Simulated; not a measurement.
# KF (Carobbiite): band edges against volume, part 3 of 4

Wanted: the band edges of KF (Carobbiite) over a range of volumes. The cell was relaxed beforehand at this level; its volume lies 4.4 % over that of the starting entry.

DFT PBE, scalar-relativistic, plane waves, PAW.

So far, gap on the ground-state mesh (eV): step 2 (tighter thresholds) 5.96; step 3 (another volume, V/V0 1.06) 5.68; step 5 (curvature at the band edges, V/V0 1.06) 5.68; step 7 (bands over the whole zone, V/V0 1.03) 5.82; step 8 (curvature at the band edges, V/V0 1.03) 5.82.

### Step 11. Effective masses, V/V0 0.97

Contents of input.yaml:

```yaml
crystal:
  lattice:
    - [0.0, 2.6829983886, 2.6829983886]
    - [2.6829983886, 0.0, 2.6829983886]
    - [2.6829983886, 2.6829983886, 0.0]
  atoms:
    - { symbol: K, position: [0.0, 0.0, 0.0] }
    - { symbol: F, position: [0.5, 0.5, 0.5] }
kpoints:
  mp_grid: { grid: [8, 8, 8] }
hamiltonian:
  xc: pbe
scf:
  occupations: { method: gaussian, width: 0.01 }
  n_extra_bands: 8
output:
  eigenvalues: true
  eigenstates:
    kpoints:
      - [0.0, 0.0, 0.0]
      - [0.0, 0.0034161, 0.0034161]
      - [0.0034161, 0.0, 0.0034161]
      - [0.0034161, 0.0034161, 0.0]
      - [0.002415547, 0.002415547, 0.004831094]
      - [-0.002415547, 0.002415547, 0.0]
      - [0.002415547, 0.004831094, 0.002415547]
      - [-0.002415547, 0.0, 0.002415547]
      [... 151 more points cut here ...]
checkpoint:
  read: start.run
  write: ck
  compress: false
  write_wavefunctions: false
  write_every: 100000
```

Command:

```bash
> dft run input.yaml --threads 4 --pin off --max-ram 8192MiB --backend cpu --events-out ev --progress --plain --runs-dir out
```

Numbers of over 12 decimals in the logs are rounded to 6 here.

The program printed:

```text
[...]
Crystal: 2 atoms, lattice volume = 38.627 Å³
Basis set: ecut = 420 eV, 749 PW (Γ)
Bands: 16, of which v1, the nominal top of the filled ones, is band 8 counted from 1 (7 counted from 0)
Symmetry: 48 space group operations
[...]
k-points: 29 of 512
[...]
--- Band table (eV; the first three rows and the last of 29) ---
  k-point 0: bands = [... 4 lower, -8.0423, 1.3755, 1.3755, 1.3755, 7.4920, 12.0156, 12.0156, 12.0156, ... 4 higher]
  k-point 1: bands = [... 4 lower, -8.0477, 1.2386, 1.3246, 1.3246, 7.9196, 11.7712, 12.2185, 12.2185, ... 4 higher]
  k-point 2: bands = [... 4 lower, -8.0605, 0.9476, 1.2035, 1.2035, 8.9887, 11.4286, 12.7181, 12.7181, ... 4 higher]
  k-point 28: bands = [... 4 lower, -8.1280, 0.9815, 1.2095, 1.2095, 11.0697, 11.0697, 12.4962, 14.6252, ... 4 higher]
[key lines of the parts left out:]
SCF converged after 3 iterations
Free energy (F): -2348.799616 eV
Fermi energy:    4.433741 eV
```

It took 1.3 s on 4 threads of Arm Neoverse V1, shared host; peak memory 0.28 GiB; 4.5 s of CPU time.

Principal masses from central differences at 0.008 and 0.03 1/Å; none where several bands meet, where no mass tensor could be fitted or where the gap at the point is too small for a parabola. Band extrema:

| band | point | k1 | k2 | k3 | valleys in the zone | degeneracy | E - E_VBM (eV) | direct gap there (eV) | m1 (m_e) | m2 (m_e) | m3 (m_e) | DOS mass of one valley (m_e) | conductivity mass (m_e) | non-parabolicity (1/eV) |
| --- | --- | --- | --- | --- | --- | --- | --- | --- | --- | --- | --- | --- | --- | --- |
| conduction | Γ | 0 | 0 | 0 | 1 | 1 | 6.117 | 6.117 | 0.546 | 0.546 | 0.546 | 0.546 | 0.546 | - |
| valence | Γ | 0 | 0 | 0 | 1 | 3 | 0 | 6.117 | - | - | - | - | - | - |
| valence | X | 0 | -0.5 | -0.5 | 3 | 2 | -0.0584 | 8.262 | - | - | - | - | - | - |

At V/V0 = 0.97 the gap is 6.12 eV, from Γ to Γ, against 5.82 eV (Γ to Γ) at 1.03.

### Step 12. Another volume, V/V0 0.94

The next volume of the series.

The cell differs from the one that the last finished run ended in (a 3.794 → 3.755 Å, b 3.794 → 3.755 Å, c 3.794 → 3.755 Å).

Contents of input.yaml:

```yaml
crystal:
  lattice:
    - [0.0, 2.6550484562, 2.6550484562]
    - [2.6550484562, 0.0, 2.6550484562]
    - [2.6550484562, 2.6550484562, 0.0]
  atoms:
    - { symbol: K, position: [0.0, 0.0, 0.0] }
    - { symbol: F, position: [0.5, 0.5, 0.5] }
kpoints:
  mp_grid: { grid: [8, 8, 8] }
hamiltonian:
  xc: pbe
scf:
  occupations: { method: gaussian, width: 0.02 }
output:
  forces: true
  stress: true
  eigenvalues: true
```

The program printed:

```text
[...]
Crystal: 2 atoms, lattice volume = 37.432 Å³
Basis set: ecut = 420 eV, 725 PW (Γ), exchange–correlation on 54×54×54 points (8 copies of the dense FFT grid, shifted against one another)
Bands: 12, of which v1, the nominal top of the filled ones, is band 8 counted from 1 (7 counted from 0)
Symmetry: 48 space group operations
[...]
k-points: 29 of 512
[...]
--- Band table (eV; the first three rows and the last of 29) ---
  k-point 0: bands = [... 4 lower, -7.7133, 1.5938, 1.5938, 1.5938, 7.8766, 12.3225, 12.3225, 12.3225]
  k-point 1: bands = [... 4 lower, -7.7189, 1.4508, 1.5386, 1.5386, 8.3159, 12.0770, 12.5323, 12.5323]
  k-point 2: bands = [... 4 lower, -7.7323, 1.1467, 1.4081, 1.4081, 9.4063, 11.7463, 13.0511, 13.0511]
  k-point 28: bands = [... 4 lower, -7.8032, 1.1759, 1.4373, 1.4373, 11.3964, 11.3964, 12.8912, 15.0682]
[key lines of the parts left out:]
SCF converged after 7 iterations
Free energy (F): -2348.788262 eV
Fermi energy:    4.735230 eV
P = ⅓ Tr σ = 2.0809 GPa (20.809 kbar)
```

Wall time 0.43 s (4 threads); peak memory 0.27 GiB; 1.2 s of CPU time.

The run ends at a pressure of 2.08 GPa.

### Step 13. Band mesh and path, V/V0 0.94

input.yaml, the sections that differ from step 12:

```yaml
kpoints:
  mp_grid: { grid: [8, 8, 8] }
  band_path:
    path:
      - [[0.0, 0.0, 0.0], [0.5, 0.0, 0.5], [0.625, 0.25, 0.625]]
      - [[0.375, 0.375, 0.75], [0.0, 0.0, 0.0], [0.5, 0.5, 0.5], [0.5, 0.25, 0.75], [0.5, 0.0, 0.5]]
    npoints: 8
scf:
  occupations: { method: gaussian, width: 0.01 }
  n_extra_bands: 8
output:
  eigenvalues: true
  boltztrap: { nscf_kmesh: [16, 16, 16] }
checkpoint:
  read: start.run
  write: ck
  compress: false
  write_wavefunctions: false
  write_every: 100000
# crystal, hamiltonian: as in step 12
```

The program printed:

```text
[...]
Crystal: 2 atoms, lattice volume = 37.432 Å³
Basis set: ecut = 420 eV, 725 PW (Γ)
Bands: 16, of which v1, the nominal top of the filled ones, is band 8 counted from 1 (7 counted from 0)
Symmetry: 48 space group operations
[...]
k-points: 29 of 512
[...]
--- Band table (eV; the first three rows and the last of 29) ---
  k-point 0: bands = [... 4 lower, -7.7134, 1.5942, 1.5942, 1.5942, 7.8768, 12.3225, 12.3225, 12.3225, ... 4 higher]
  k-point 1: bands = [... 4 lower, -7.7190, 1.4513, 1.5390, 1.5390, 8.3161, 12.0771, 12.5323, 12.5323, ... 4 higher]
  k-point 2: bands = [... 4 lower, -7.7324, 1.1472, 1.4085, 1.4085, 9.4065, 11.7464, 13.0511, 13.0511, ... 4 higher]
  k-point 28: bands = [... 4 lower, -7.8033, 1.1764, 1.4377, 1.4377, 11.3964, 11.3964, 12.8913, 15.0681, ... 4 higher]
[key lines of the parts left out:]
SCF converged after 3 iterations
Free energy (F): -2348.788328 eV
Fermi energy:    4.735524 eV
```

Run time: 1.4 s. Hardware: 4 threads; peak memory 0.28 GiB; 4.3 s of CPU time.

Electronic bands along the path, in eV, zero at the Fermi level of the run; v1 is the highest filled band, c1 the lowest empty one:

| point | v3 | v2 | v1 | c1 | c2 |
| --- | --- | --- | --- | --- | --- |
| Γ | -3.14 | -3.14 | -3.14 | 3.14 | 7.59 |
| halfway | -3.64 | -3.19 | -3.19 | 4.96 | 6.07 |
| X | -3.34 | -3.19 | -3.19 | 5.09 | 7.28 |
| halfway | -3.34 | -3.28 | -3.24 | 5.31 | 7.50 |
| U | -3.48 | -3.34 | -3.33 | 5.86 | 7.69 |
| jump to K | -3.48 | -3.34 | -3.33 | 5.86 | 7.69 |
| halfway | -3.70 | -3.43 | -3.22 | 5.21 | 6.75 |
| Γ | -3.14 | -3.14 | -3.14 | 3.14 | 7.59 |
| halfway | -3.59 | -3.33 | -3.33 | 4.67 | 7.01 |
| L | -3.95 | -3.50 | -3.50 | 6.02 | 7.61 |
| halfway | -3.72 | -3.43 | -3.40 | 6.34 | 7.05 |
| W | -3.56 | -3.30 | -3.30 | 6.66 | 6.66 |
| halfway | -3.38 | -3.33 | -3.23 | 5.53 | 7.68 |
| X | -3.34 | -3.19 | -3.19 | 5.09 | 7.28 |

The electronic bands as a text plot (rows in eV, shown from -4.0 to 5.7 only):

```
    5.5 |       +++    ++                                    ++
    5.1 |     ++   ++++         +            ++                ++
    4.7 |                                   +
    4.3 |    +                   ++
    3.9 |  ++                      ++      +
    3.5 | +                          +   ++
    3.1 |+                            +++
    2.7 |
    2.3 |
    1.9 |
    1.5 |
    1.1 |
    0.7 |
    0.3 |
   -0.1 |
   -0.5 |
   -0.9 |
   -1.3 |
   -1.7 |
   -2.1 |
   -2.5 |
   -2.9 |**                          ***
   -3.3 | ****************************  *************************
   -3.8 |    *****         ********         ***************
         Γ           X  U|K            Γ         L        W     X
```

The path shows a direct gap of 6.28 eV (valence top at Γ, conduction bottom at Γ).

### Step 14. Curvature at the band edges, V/V0 0.94

input.yaml, the sections that differ from step 13:

```yaml
kpoints:
  mp_grid: { grid: [8, 8, 8] }
output:
  eigenvalues: true
  eigenstates:
    kpoints:
      - [0.0, 0.0, 0.0]
      - [0.0, 0.003380513, 0.003380513]
      - [0.003380513, 0.0, 0.003380513]
      - [0.003380513, 0.003380513, 0.0]
      - [0.002390383, 0.002390383, 0.004780767]
      - [-0.002390383, 0.002390383, 0.0]
      - [0.002390383, 0.004780767, 0.002390383]
      - [-0.002390383, 0.0, 0.002390383]
      [... 151 more points cut here ...]
# crystal, hamiltonian, scf, checkpoint: as in step 13
```

The program printed:

```text
[...]
Crystal: 2 atoms, lattice volume = 37.432 Å³
Basis set: ecut = 420 eV, 725 PW (Γ)
Bands: 16, of which v1, the nominal top of the filled ones, is band 8 counted from 1 (7 counted from 0)
Symmetry: 48 space group operations
[...]
k-points: 29 of 512
[...]
--- Band table (eV; the first three rows and the last of 29) ---
  k-point 0: bands = [... 4 lower, -7.7134, 1.5942, 1.5942, 1.5942, 7.8768, 12.3225, 12.3225, 12.3225, ... 4 higher]
  k-point 1: bands = [... 4 lower, -7.7190, 1.4513, 1.5390, 1.5390, 8.3161, 12.0771, 12.5323, 12.5323, ... 4 higher]
  k-point 2: bands = [... 4 lower, -7.7324, 1.1472, 1.4085, 1.4085, 9.4065, 11.7464, 13.0511, 13.0511, ... 4 higher]
  k-point 28: bands = [... 4 lower, -7.8033, 1.1764, 1.4377, 1.4377, 11.3964, 11.3964, 12.8913, 15.0681, ... 4 higher]
[key lines of the parts left out:]
SCF converged after 3 iterations
Free energy (F): -2348.788328 eV
Fermi energy:    4.735524 eV
```

Elapsed: 1.3 s, on 4 threads; peak memory 0.28 GiB; 4.5 s of CPU time.

At V/V0 = 0.94 the gap is 6.28 eV, from Γ to Γ, against 6.12 eV (Γ to Γ) at 0.97.

### Step 15. Another volume, V/V0 0.9

The next volume of the series.

The cell differs from the one that the last finished run ended in (a 3.755 → 3.701 Å, b 3.755 → 3.701 Å, c 3.755 → 3.701 Å).

Contents of input.yaml:

```yaml
crystal:
  lattice:
    - [0.0, 2.6168410079, 2.6168410079]
    - [2.6168410079, 0.0, 2.6168410079]
    - [2.6168410079, 2.6168410079, 0.0]
  atoms:
    - { symbol: K, position: [0.0, 0.0, 0.0] }
    - { symbol: F, position: [0.5, 0.5, 0.5] }
kpoints:
  mp_grid: { grid: [8, 8, 8] }
hamiltonian:
  xc: pbe
scf:
  occupations: { method: gaussian, width: 0.02 }
output:
  forces: true
  stress: true
  eigenvalues: true
```

The program printed:

```text
[...]
Crystal: 2 atoms, lattice volume = 35.840 Å³
Basis set: ecut = 420 eV, 725 PW (Γ), exchange–correlation on 50×50×50 points (8 copies of the dense FFT grid, shifted against one another)
Bands: 12, of which v1, the nominal top of the filled ones, is band 8 counted from 1 (7 counted from 0)
Symmetry: 48 space group operations
[...]
k-points: 29 of 512
[...]
--- Band table (eV; the first three rows and the last of 29) ---
  k-point 0: bands = [... 4 lower, -7.2441, 1.9122, 1.9122, 1.9122, 8.4354, 12.7594, 12.7594, 12.7594]
  k-point 1: bands = [... 4 lower, -7.2501, 1.7607, 1.8511, 1.8511, 8.8912, 12.5126, 12.9791, 12.9791]
  k-point 2: bands = [... 4 lower, -7.2642, 1.4379, 1.7066, 1.7066, 10.0099, 12.2008, 13.5256, 13.5256]
  k-point 28: bands = [... 4 lower, -7.3395, 1.4593, 1.7728, 1.7728, 11.8620, 11.8620, 13.4570, 15.6947]
[key lines of the parts left out:]
SCF converged after 8 iterations
Free energy (F): -2348.758731 eV
Fermi energy:    5.173818 eV
P = ⅓ Tr σ = 3.9378 GPa (39.378 kbar)
```

Run time: 0.47 s. Hardware: 4 threads; peak memory 0.27 GiB.

The run ends at a pressure of 3.94 GPa.

### Step 16. Band mesh and path, V/V0 0.9

input.yaml, the sections that differ from step 15:

```yaml
kpoints:
  mp_grid: { grid: [8, 8, 8] }
  band_path:
    path:
      - [[0.0, 0.0, 0.0], [0.5, 0.0, 0.5], [0.625, 0.25, 0.625]]
      - [[0.375, 0.375, 0.75], [0.0, 0.0, 0.0], [0.5, 0.5, 0.5], [0.5, 0.25, 0.75], [0.5, 0.0, 0.5]]
    npoints: 8
scf:
  occupations: { method: gaussian, width: 0.01 }
  n_extra_bands: 8
output:
  eigenvalues: true
  boltztrap: { nscf_kmesh: [16, 16, 16] }
checkpoint:
  read: start.run
  write: ck
  compress: false
  write_wavefunctions: false
  write_every: 100000
# crystal, hamiltonian: as in step 15
```

The program printed:

```text
[...]
Crystal: 2 atoms, lattice volume = 35.840 Å³
Basis set: ecut = 420 eV, 725 PW (Γ)
Bands: 16, of which v1, the nominal top of the filled ones, is band 8 counted from 1 (7 counted from 0)
Symmetry: 48 space group operations
[...]
k-points: 29 of 512
[...]
--- Band table (eV; the first three rows and the last of 29) ---
  k-point 0: bands = [... 4 lower, -7.2442, 1.9126, 1.9126, 1.9126, 8.4355, 12.7594, 12.7594, 12.7594, ... 4 higher]
  k-point 1: bands = [... 4 lower, -7.2502, 1.7610, 1.8515, 1.8515, 8.8914, 12.5126, 12.9791, 12.9791, ... 4 higher]
  k-point 2: bands = [... 4 lower, -7.2644, 1.4383, 1.7069, 1.7069, 10.0100, 12.2007, 13.5255, 13.5255, ... 4 higher]
  k-point 28: bands = [... 4 lower, -7.3396, 1.4596, 1.7731, 1.7731, 11.8620, 11.8620, 13.4570, 15.6946, ... 4 higher]
[key lines of the parts left out:]
SCF converged after 3 iterations
Free energy (F): -2348.758826 eV
Fermi energy:    5.174039 eV
```

Run time: 1.3 s. Hardware: 4 threads; peak memory 0.27 GiB; 4.2 s of CPU time.

The electronic bands at the labelled points (eV, zero at the Fermi level of the run; v1 is the highest filled band, c1 the lowest empty one):

| point | v3 | v2 | v1 | c1 | c2 |
| --- | --- | --- | --- | --- | --- |
| Γ | -3.26 | -3.26 | -3.26 | 3.26 | 7.58 |
| halfway | -3.79 | -3.30 | -3.30 | 5.13 | 6.01 |
| X | -3.43 | -3.30 | -3.30 | 5.00 | 7.40 |
| halfway | -3.43 | -3.40 | -3.35 | 5.24 | 7.63 |
| U | -3.62 | -3.47 | -3.43 | 5.84 | 7.80 |
| jump to K | -3.62 | -3.47 | -3.43 | 5.84 | 7.80 |
| halfway | -3.86 | -3.58 | -3.34 | 5.38 | 6.75 |
| Γ | -3.26 | -3.26 | -3.26 | 3.26 | 7.58 |
| halfway | -3.74 | -3.47 | -3.47 | 4.84 | 7.03 |
| L | -4.12 | -3.66 | -3.66 | 6.08 | 7.83 |
| halfway | -3.87 | -3.57 | -3.53 | 6.39 | 7.14 |
| W | -3.71 | -3.40 | -3.40 | 6.69 | 6.69 |
| halfway | -3.51 | -3.43 | -3.34 | 5.47 | 7.81 |
| X | -3.43 | -3.30 | -3.30 | 5.00 | 7.40 |

The electronic bands as a text plot (rows in eV, shown from -4.1 to 5.9 only):

```
    5.7 |       ++       ++                    +             +
    5.2 |     ++  +++ +++       +            ++               ++
    4.8 |            +                      +                   +
    4.4 |    +                   ++        +
    4.0 |  ++                      ++
    3.6 | +                          +  +++
    3.2 |+                            ++
    2.7 |
    2.3 |
    1.9 |
    1.5 |
    1.1 |
    0.7 |
    0.3 |
   -0.2 |
   -0.6 |
   -1.0 |
   -1.4 |
   -1.8 |
   -2.2 |
   -2.7 |
   -3.1 |****                      ******
   -3.5 | ****************************  *************************
   -3.9 |    *****         ******           ***************
         Γ           X  U|K            Γ         L        W     X
```

On this path the gap is direct, 6.52 eV, with the valence top at Γ and the conduction bottom at Γ.

### Step 17. Curvature at the band edges, V/V0 0.9

input.yaml, the sections that differ from step 16:

```yaml
kpoints:
  mp_grid: { grid: [8, 8, 8] }
output:
  eigenvalues: true
  eigenstates:
    kpoints:
      - [0.0, 0.0, 0.0]
      - [0.0, 0.003331865, 0.003331865]
      - [0.003331865, 0.0, 0.003331865]
      - [0.003331865, 0.003331865, 0.0]
      - [0.002355985, 0.002355985, 0.004711969]
      - [-0.002355985, 0.002355985, 0.0]
      - [0.002355985, 0.004711969, 0.002355985]
      - [-0.002355985, 0.0, 0.002355985]
      [... 151 more points cut here ...]
# crystal, hamiltonian, scf, checkpoint: as in step 16
```

The program printed:

```text
[...]
Crystal: 2 atoms, lattice volume = 35.840 Å³
Basis set: ecut = 420 eV, 725 PW (Γ)
Bands: 16, of which v1, the nominal top of the filled ones, is band 8 counted from 1 (7 counted from 0)
Symmetry: 48 space group operations
[...]
k-points: 29 of 512
[...]
--- Band table (eV; the first three rows and the last of 29) ---
  k-point 0: bands = [... 4 lower, -7.2442, 1.9126, 1.9126, 1.9126, 8.4355, 12.7594, 12.7594, 12.7594, ... 4 higher]
  k-point 1: bands = [... 4 lower, -7.2502, 1.7610, 1.8515, 1.8515, 8.8914, 12.5126, 12.9791, 12.9791, ... 4 higher]
  k-point 2: bands = [... 4 lower, -7.2644, 1.4383, 1.7069, 1.7069, 10.0100, 12.2007, 13.5255, 13.5255, ... 4 higher]
  k-point 28: bands = [... 4 lower, -7.3396, 1.4596, 1.7731, 1.7731, 11.8620, 11.8620, 13.4570, 15.6946, ... 4 higher]
[key lines of the parts left out:]
SCF converged after 3 iterations
Free energy (F): -2348.758826 eV
Fermi energy:    5.174039 eV
```

The job ended after 1.3 s (4 threads; peak memory 0.28 GiB).

At V/V0 = 0.9 the gap is 6.52 eV, from Γ to Γ, against 6.28 eV (Γ to Γ) at 0.94.

### Step 18. Another volume, V/V0 0.85

The next volume of the series.

The cell differs from the one that the last finished run ended in (a 3.701 → 3.631 Å, b 3.701 → 3.631 Å, c 3.701 → 3.631 Å).

Contents of input.yaml:

```yaml
crystal:
  lattice:
    - [0.0, 2.5674548142, 2.5674548142]
    - [2.5674548142, 0.0, 2.5674548142]
    - [2.5674548142, 2.5674548142, 0.0]
  atoms:
    - { symbol: K, position: [0.0, 0.0, 0.0] }
    - { symbol: F, position: [0.5, 0.5, 0.5] }
kpoints:
  mp_grid: { grid: [8, 8, 8] }
hamiltonian:
  xc: pbe
scf:
  occupations: { method: gaussian, width: 0.02 }
output:
  forces: true
  stress: true
  eigenvalues: true
```

The program printed:

```text
[...]
Crystal: 2 atoms, lattice volume = 33.848 Å³
Basis set: ecut = 420 eV, 645 PW (Γ), exchange–correlation on 50×50×50 points (8 copies of the dense FFT grid, shifted against one another)
Bands: 12, of which v1, the nominal top of the filled ones, is band 8 counted from 1 (7 counted from 0)
Symmetry: 48 space group operations
[...]
k-points: 29 of 512
[...]
--- Band table (eV; the first three rows and the last of 29) ---
  k-point 0: bands = [... 4 lower, -6.6018, 2.3608, 2.3608, 2.3608, 9.2184, 13.3559, 13.3559, 13.3559]
  k-point 1: bands = [... 4 lower, -6.6082, 2.1959, 2.2901, 2.2901, 9.6965, 13.1076, 13.5893, 13.5893]
  k-point 2: bands = [... 4 lower, -6.6233, 1.8472, 2.1239, 2.1239, 10.8489, 12.8261, 14.1742, 14.1742]
  k-point 28: bands = [... 4 lower, -6.7035, 1.8554, 2.2501, 2.2501, 12.4983, 12.4983, 14.2356, 16.5438]
[key lines of the parts left out:]
SCF converged after 7 iterations
Free energy (F): -2348.691834 eV
Fermi energy:    5.789664 eV
P = ⅓ Tr σ = 6.9794 GPa (69.794 kbar)
```

Run time: 0.39 s. Hardware: 4 threads; peak memory 0.27 GiB; 1.1 s of CPU time.

The run ends at a pressure of 6.98 GPa.

(Continued in part 4 of 4.)

[Launcher and loader lines and one remark on files are left out of these logs.]

[Logs are printed without paths, hosts, clocks, repeated set-up lines and the standing remarks that a program may print on its own settings, such as how far it seeks lower states.]

[Hosts, paths, dates, database ids (printed as entryN), source tags and the programs' standing remarks are cut or masked in the printed files.]
